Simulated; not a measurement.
CdH2SO sheet (P1):

```xyz
5
Lattice="4.1944 -0.0372 0.0000 2.1203 3.0782 0.0000 0.0000 0.0000 32.8971" Properties=species:S:1:pos:R:3 pbc="T T T"
Cd    2.1436    0.9822    9.8686
S     0.0150    0.0591   11.2993
O     4.2287    2.0123    8.8528
H     2.0629    2.3546   12.3995
H     4.2252    2.0337    7.8814
```

**Question.** How large are the leading components of χ(2) far below the gap, by density functional theory with PBE, without spin-orbit coupling?

**Answer.** By program:

```csv
component,"unnamed code, PBE, with local fields (nm·pm/V)"
xxx,1.2
xxy,12.9
xxz,4.9
xyy,0.5
yyy,11.2
yyz,1.7
yzz,0.3
zzz,0.4
```

Sizes are given without sign. The space group P1 has no centre of inversion. A semilocal gap that is too small makes χ(2) too large.

Cells made by substitution are models, which may or may not match a known phase.

Measured cost of the runs behind these results (PBE, CdH2SO, 5 atoms, cutoff 420 eV), all on 4 threads of AMD EPYC 9R45 (Zen 5), shared host:

| run | k-mesh | wall time |
| --- | --- | --- |
| cell relaxation | 8×8×1 | 34 s |
| SCF and bands | 8×9×1 | 6.6 s |
| dielectric response | 8×9×1 | 1.8 min |

[Logs are printed without paths, hosts, clocks, repeated set-up lines and the standing remarks that a program may print on its own settings, such as how far it seeks lower states.]
